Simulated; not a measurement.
# In_i (4-fold void) in In2O3 (R-3c), charge +1, part 2 of 2

Aim: the structure, spin and electronic states of In_i (4-fold void) in In2O3 (R-3c) with charge +1. The model is a cell of 80 host atoms with 1 In put in.

Plane-wave PAW DFT, r2SCAN; relaxation and single points of a defect supercell at fixed charge in a uniform background.

So far: Set-up; Relaxing the atoms, r2SCAN.

**3. Levels and charges at this geometry**

Level of this step: plane-wave PAW DFT, r2SCAN; single point of a charged defect supercell on the structure relaxed with r2SCAN; PAW set soft_1.

The relaxed structure is kept and the sampling changed to a 2×2×2 shifted mesh. This run also reports how far each state near the gap is spread.

The sampling is now a 2×2×2 shifted mesh.

qp1.point/input.yaml

```yaml
crystal:
  checkpoint: "../qp1.relax.run"
  host: checkpoint
total_charge: 1
basis:
  ecutwfc: 500
  xc_grid: 2
hamiltonian:
  xc: r2scan
  pseudopotentials: { kind: paw, paw: { folder: soft_1 } }
kpoints:
  mp_grid: { grid: [2, 2, 2], shift: [0.5, 0.5, 0.5] }
scf:
  occupations: { method: fermi_dirac, width: 0.01 }
  max_iter: 100
output:
  forces: true
  eigenvalues: true
  charged_corrections:
    epsilon: [5.22, 5.22, 4.98]
    static_epsilon: [12.14, 12.14, 15.15]
    defect_position: [0.232823, 0.310221, 0.176441]
  eigenstates: { localisation: true }
  populations: true
  band_densities: [{ bands: [v1, v1] }, { bands: [c1, c1] }]
  write_density: true
  write_potential: true
  volumetric_format: npy
checkpoint:
  read: "../qp1.relax.run"
  write: "../qp1.point.run"
  compress: false
  write_wavefunctions: false
  write_every: 100000
```

On the command line:

```console
dft run input.yaml --threads 4 --pin off --max-ram 15073MiB --backend cpu --events-out ev --progress --plain --runs-dir out
```

Numbers of over 12 decimals in the logs are rounded to 6 here.

Log:

```text
[...]
crystal.checkpoint: the structure is that of <dir>, a `relax` run, at its step 8: its result, under r2scan at a charge of 1 e; 81 atoms read, 0 with a starting moment; crystal.structure_sha256 for this input is
[...]
Crystal: 81 atoms, lattice volume = 1020.616 Å³
Basis set: ecut = 500 eV, 25859 PW (Γ), exchange–correlation on 180×180×180 points (8 copies of the dense FFT grid, shifted against one another)
Bands: 439, of which v1, the nominal top of the filled ones, is band 358 counted from 1 (357 counted from 0)
Symmetry: 1 space group operations
[...]
k-points: 4 of 8 (time reversal used)
[...]
SCF iter   7: F=-212513.249714 eV  HF=-212513.249714 eV  |F-HF|=1.10e-8  |Δ(HF+E_count)|=   7.83e-9  Δρ=1.88e-6  dr2=3.01e-8  dr2_τ=3.37e-9  ethr=1.40e-11  ⟨swp⟩=12.2  Hψ=11236  notcnv=0
SCF 1 converged in 7 iterations: F = -212513.249714 eV  dr2 = 3.01e-8
[...]
SCF converged after 7 iterations
Free energy (F): -212513.249714 eV
[...]
Internal energy: -212513.249714 eV  (E = F + TS)
E sigma→0 (E₀):  -212513.249714 eV
Fermi energy:    12.203818 eV
[...]
--- Forces (eV/Å), atoms counted from 1 ---
  atom   1  In    -0.00014140    -0.00072028    -0.03577399
  atom   2  In    -0.00038194     0.00182916    -0.01611006
  atom   3  In    -0.00181042     0.00147586     0.03608184
  [... 1 atom left out ...]
  atom   5  O     -0.08019843    -0.02155371    -0.01988664
  atom   6  O      0.02031079     0.08052458    -0.01635511
  atom   7  O      0.06083527    -0.05800357    -0.02019584
  atom   8  O      0.08203611     0.02110968     0.02079042
  atom   9  O     -0.06359475     0.05804210     0.01752101
  atom  10  O     -0.02240902    -0.08371340     0.02050193
  [... 1 atom left out ...]
  atom  12  In    -0.00389318    -0.05677269    -0.00535916
  [... 11 atoms left out ...]
  atom  24  In     0.04790979    -0.03280019     0.00498960
  [... 56 atoms left out ...]
  atom  81  In     0.00199901    -0.00265447     0.00027966
  max |Σ_I F_I| component: 2.64e-4 eV/Å
[...]
F Makov-Payne    = n/a  (the rows are of the electrons' constant alone; dft place-levels tells what screens the charge)
[...]
--- Band table (eV) ---
[...]
[... further k-points left out ...]
--- Löwdin populations: 81 sites ---
  site symbol       q [e]
     0     In     11.7913
     1     In     11.7562
     2     In     11.7914
  [... 1 atom left out ...]
     4      O      6.7734
     5      O      6.7734
     6      O      6.7734
     7      O      6.7734
     8      O      6.7734
     9      O      6.7734
  [... 1 atom left out ...]
    11     In     11.7631
  [... 11 atoms left out ...]
    23     In     11.7631
  [... 56 atoms left out ...]
    80     In     11.8265
  spilling = 0.003663 (of n_electrons = 716.000000)
--- Band densities, each state counted as filled ---
  window                                       electrons  max residual (eV)  cut levels
  bands: [v1, v1]                               2.000000             1.5e-9           0
  bands: [c1, c1]                               2.000000             1.2e-4           0
```

Wall time 4.3 min (4 threads of Arm Neoverse V2, shared host); peak memory 9.6 GiB; 17 min of CPU time.

Under r2SCAN at a 2×2×2 shifted mesh the largest force component on this structure is 0.08 eV/Å.

From eigenstates.tsv, first k-point; energies on the run's zero. The participation number counts the atoms that a state is spread over, of 81; bands count from 0.

```
spin  band  energy (eV)  occupation  participation  largest share on  share
both   352        8.753        2.00           34.0               O35   0.06
both   353        8.753        2.00           33.9               O70   0.06
both   354        8.782        2.00           42.1               O75   0.04
both   355        8.826        2.00           27.9               O47   0.08
both   356        8.826        2.00           27.9               O18   0.08
both   357       10.909        2.00           80.3               In2   0.01
both   358       12.747        0.00           79.0               In2   0.02
both   359       13.836        0.00           49.2              In81   0.05
both   360       14.074        0.00           54.1              In24   0.05
both   361       14.074        0.00           54.2              In44   0.04
both   362       14.216        0.00           56.1               In3   0.05
```

Under r2SCAN at the first k-point of a 2×2×2 shifted mesh, the highest filled state is spread over 80 of 81 atoms, and the lowest empty one, 1.84 eV above it, is spread over 79 of 81 atoms.

Löwdin populations of the atoms near the centre, and their excess over far atoms of the same element, which can also hold differences between inequivalent host sites (the log counts sites from 0):

```
atom  distance from the centre (Å)  electrons  excess
In81                          0.79     11.827   0.074
  O5                          1.79      6.773  -0.005
  O6                          1.84      6.773  -0.005
  O9                          1.86      6.773  -0.005
 In3                          2.47     11.791   0.039
In24                          2.60     11.763   0.011
  O7                          2.68      6.773  -0.005
 O10                          2.70      6.773  -0.005
```

Smooth density of the highest filled band in the ac plane at fractional y = 0.310, through the centre, with atoms of In and O within 0.45 Å of it.

Values in units of 1e-2 Å⁻³, 13 rows by 16 columns, each cell a mean:
```
 0.1  0.6  0.5  0.2  0.2  0.1  0.2  0.3  0.2  1.0  0.5  0.1  0.2  0.1  0.1  0.2
 0.1  0.1  0.2  0.1  0.2  0.2  0.2  0.1  0.1  0.1  0.1  0.2  0.1  0.1  0.1  0.1
 0.1  0.0  0.1  0.2  0.2 -0.1  0.2  0.1  0.2  0.1  0.1  0.2  0.2  0.0  0.2  0.1
 0.2  0.2  0.1  0.1  0.2  0.2  0.3  0.1  0.2  0.2  0.1  0.1  0.2  0.2  0.3  0.1
 0.1  0.1  0.2  0.1  0.1  0.1  0.2  0.1  0.1  0.1  0.2  0.2  0.1  0.1  0.2  0.2
 0.2  0.2  0.3  0.2  0.1  0.1  0.2  0.2  0.1  0.1  0.1  0.2  0.1  0.1  0.2  0.3
 0.2  0.5  0.4  0.2  0.2  0.2  0.1  0.2  0.1  1.1  0.6  0.1  0.1  0.1  0.1  0.3
 0.2  0.5  2.0  0.2  0.4  0.1  0.1  0.1  0.2  0.2  0.5  0.1  0.2  0.2  0.1  0.2
 0.1  0.2  0.2  0.2  0.5  0.2  0.2  0.1  0.1  0.1  0.1  0.1  0.1 -0.1  0.3  0.1
 0.5  0.6  0.3  0.4  0.5  0.6  0.4  0.2  0.3  0.3  0.1  0.1  0.2  0.2  0.4  0.2
 0.2  0.5  0.1  0.4  0.4  0.3  0.2  0.2  0.1  0.1  0.1  0.1  0.1  0.1  0.2  0.3
 0.2  0.2  0.2  0.2  0.2  0.2  0.2  0.1  0.1  0.2  0.2  0.2  0.1  0.1  0.1  0.2
 0.1  0.1  0.1  0.2  0.0  0.1  0.2  0.2  0.1  0.4  0.1  0.2  0.1  0.1  0.1  0.2
```
Columns run along a (11.6 Å), rows up along c (11.6 Å). Atoms in or near the plane, at fractional coordinates: In at (0.34, 0.34), O at (0.14, 0.46), In at (0.32, 0.82), O at (0.13, 0.96), In at (0.82, 0.32), O at (0.63, 0.48), In at (0.82, 0.82), O at (0.62, 0.98).

Smooth density of the lowest empty band in the ac plane at fractional y = 0.310, through the centre, with atoms of In and O within 0.45 Å of it.

Ten steps, logarithmic in the rise over the least value, from '0' (-0.09 × 1e-2 Å⁻³) to '9' (3.18 × 1e-2 Å⁻³), each cell a mean:
```
445775344443345554588744443344444
445776445554444554367754454433344
433454444445554444434434444444334
333333344302454443333344541144433
333333345420354444433445554024433
554333344554455445543344555555543
455333334445555444553344445555543
344334433334444443443444444445544
444444443333344444344555444444444
444445443333344443334455443344554
444444443344444443333344433334555
445654444344444443467633443444455
546887444433334444479853444444445
544899645544334444346653445444345
444467545543444443333333444554444
344444445653344333333334442145443
443455556665444334433334554124543
577545555666655445654333455545554
467744554555555434554333344455554
445544555555444443343344333444444
444444455555444444444444433334444
444444444444444433344444433334444
333344443333445443333444433334444
334433444333345543566444433444444
```
Columns run along a (11.6 Å), rows up along c (11.6 Å). Atoms in or near the plane, at fractional coordinates: In at (0.34, 0.34), O at (0.14, 0.46), In at (0.32, 0.82), O at (0.13, 0.96), In at (0.82, 0.32), O at (0.63, 0.48), In at (0.82, 0.82), O at (0.62, 0.98).

Valence density in the ac plane at fractional y = 0.310, through the centre, with atoms of In and O within 0.45 Å of it. It is the smooth field of the valence electrons, not physical close to the nuclei.

Ten steps, logarithmic in the rise over the least value, from '0' (0.03 × 1e0 e/Å³) to '9' (8.22 × 1e0 e/Å³), each cell a mean:
```
346764211233332233688742123454333
235786433332222222367753333343322
123465446776321111123443578742211
211123336899742222111122589985222
442100113799963345421001268997433
565310001367763356653100025776434
466531000023432235654200001233222
234432100000111112344310000011111
012332110100000001122221000000000
001122112232110011112211111110000
122221112345421123443211123332111
245653211345542223577531123454322
246887422234543223578753112455433
224788643565432212356764333333322
112456544689852111123444577743211
221223333589984333211112479985212
443224543357885345542000258997423
576535776433454345664200024787433
467644688632221124565310001233322
245543456642110001344320000011111
012332223332110000122221000000000
011111112222110011111111111100000
122211012333211123443211123322111
344432111344322224676421124543222
```
Columns run along a (11.6 Å), rows up along c (11.6 Å). Atoms in or near the plane, at fractional coordinates: In at (0.34, 0.34), O at (0.14, 0.46), In at (0.32, 0.82), O at (0.13, 0.96), In at (0.82, 0.32), O at (0.63, 0.48), In at (0.82, 0.82), O at (0.62, 0.98).

**4. Results**

| Quantity | Value |
| --- | --- |
| charge | +1 |
| total moment | none, the run has no spin polarisation |
| energy gained in the first finished relaxation of this state as set up | 14.97 eV, from the start as set up |
| largest displacement from the places given at the start | 0.79 Å |
| neighbours of In81 | O 2.17, O 2.17, O 2.17, O 2.17, O 2.17, O 2.17 Å |
| highest filled state at the first k-point | spread over 80 of 81 atoms |
| lowest empty state at the first k-point | 1.84 eV above it, spread over 79 of 81 atoms |

In words: At charge +1 the cell relaxes by 14.97 eV from its start (a figure that depends in part on that start) in its first finished relaxation; after the last one (r2SCAN) atoms stand up to 0.79 Å from the places given at the start; at the first k-point the highest filled state is spread over 80 of 81 atoms and the lowest empty one lies 1.84 eV above it. The energy fell by 14.971 eV from the randomly displaced start; against the sites as typed, In81 ends farthest off, by 0.79 Å, once the mean shift is taken out. In81 ends 0.79 Å from where it was put, so the defect's name tells the start alone. What this leaves open: r2SCAN makes the gap too small and tends to spread out bound carriers; spin–orbit coupling, which can matter with heavy atoms, is left out.

[Logs are printed without paths, hosts, clocks, repeated set-up lines and the standing remarks that a program may print on its own settings, such as how far it seeks lower states.]

[Hosts, paths, dates, database ids (printed as entryN), source tags and the programs' standing remarks are cut or masked in the printed files.]

[A defect's name tells the site on which it was built; relaxed atoms can leave that site.]

[For some hosts the program warned that the k-mesh of the response run may be too coarse for force constants and the static dielectric constant; such warnings are not shown here.]
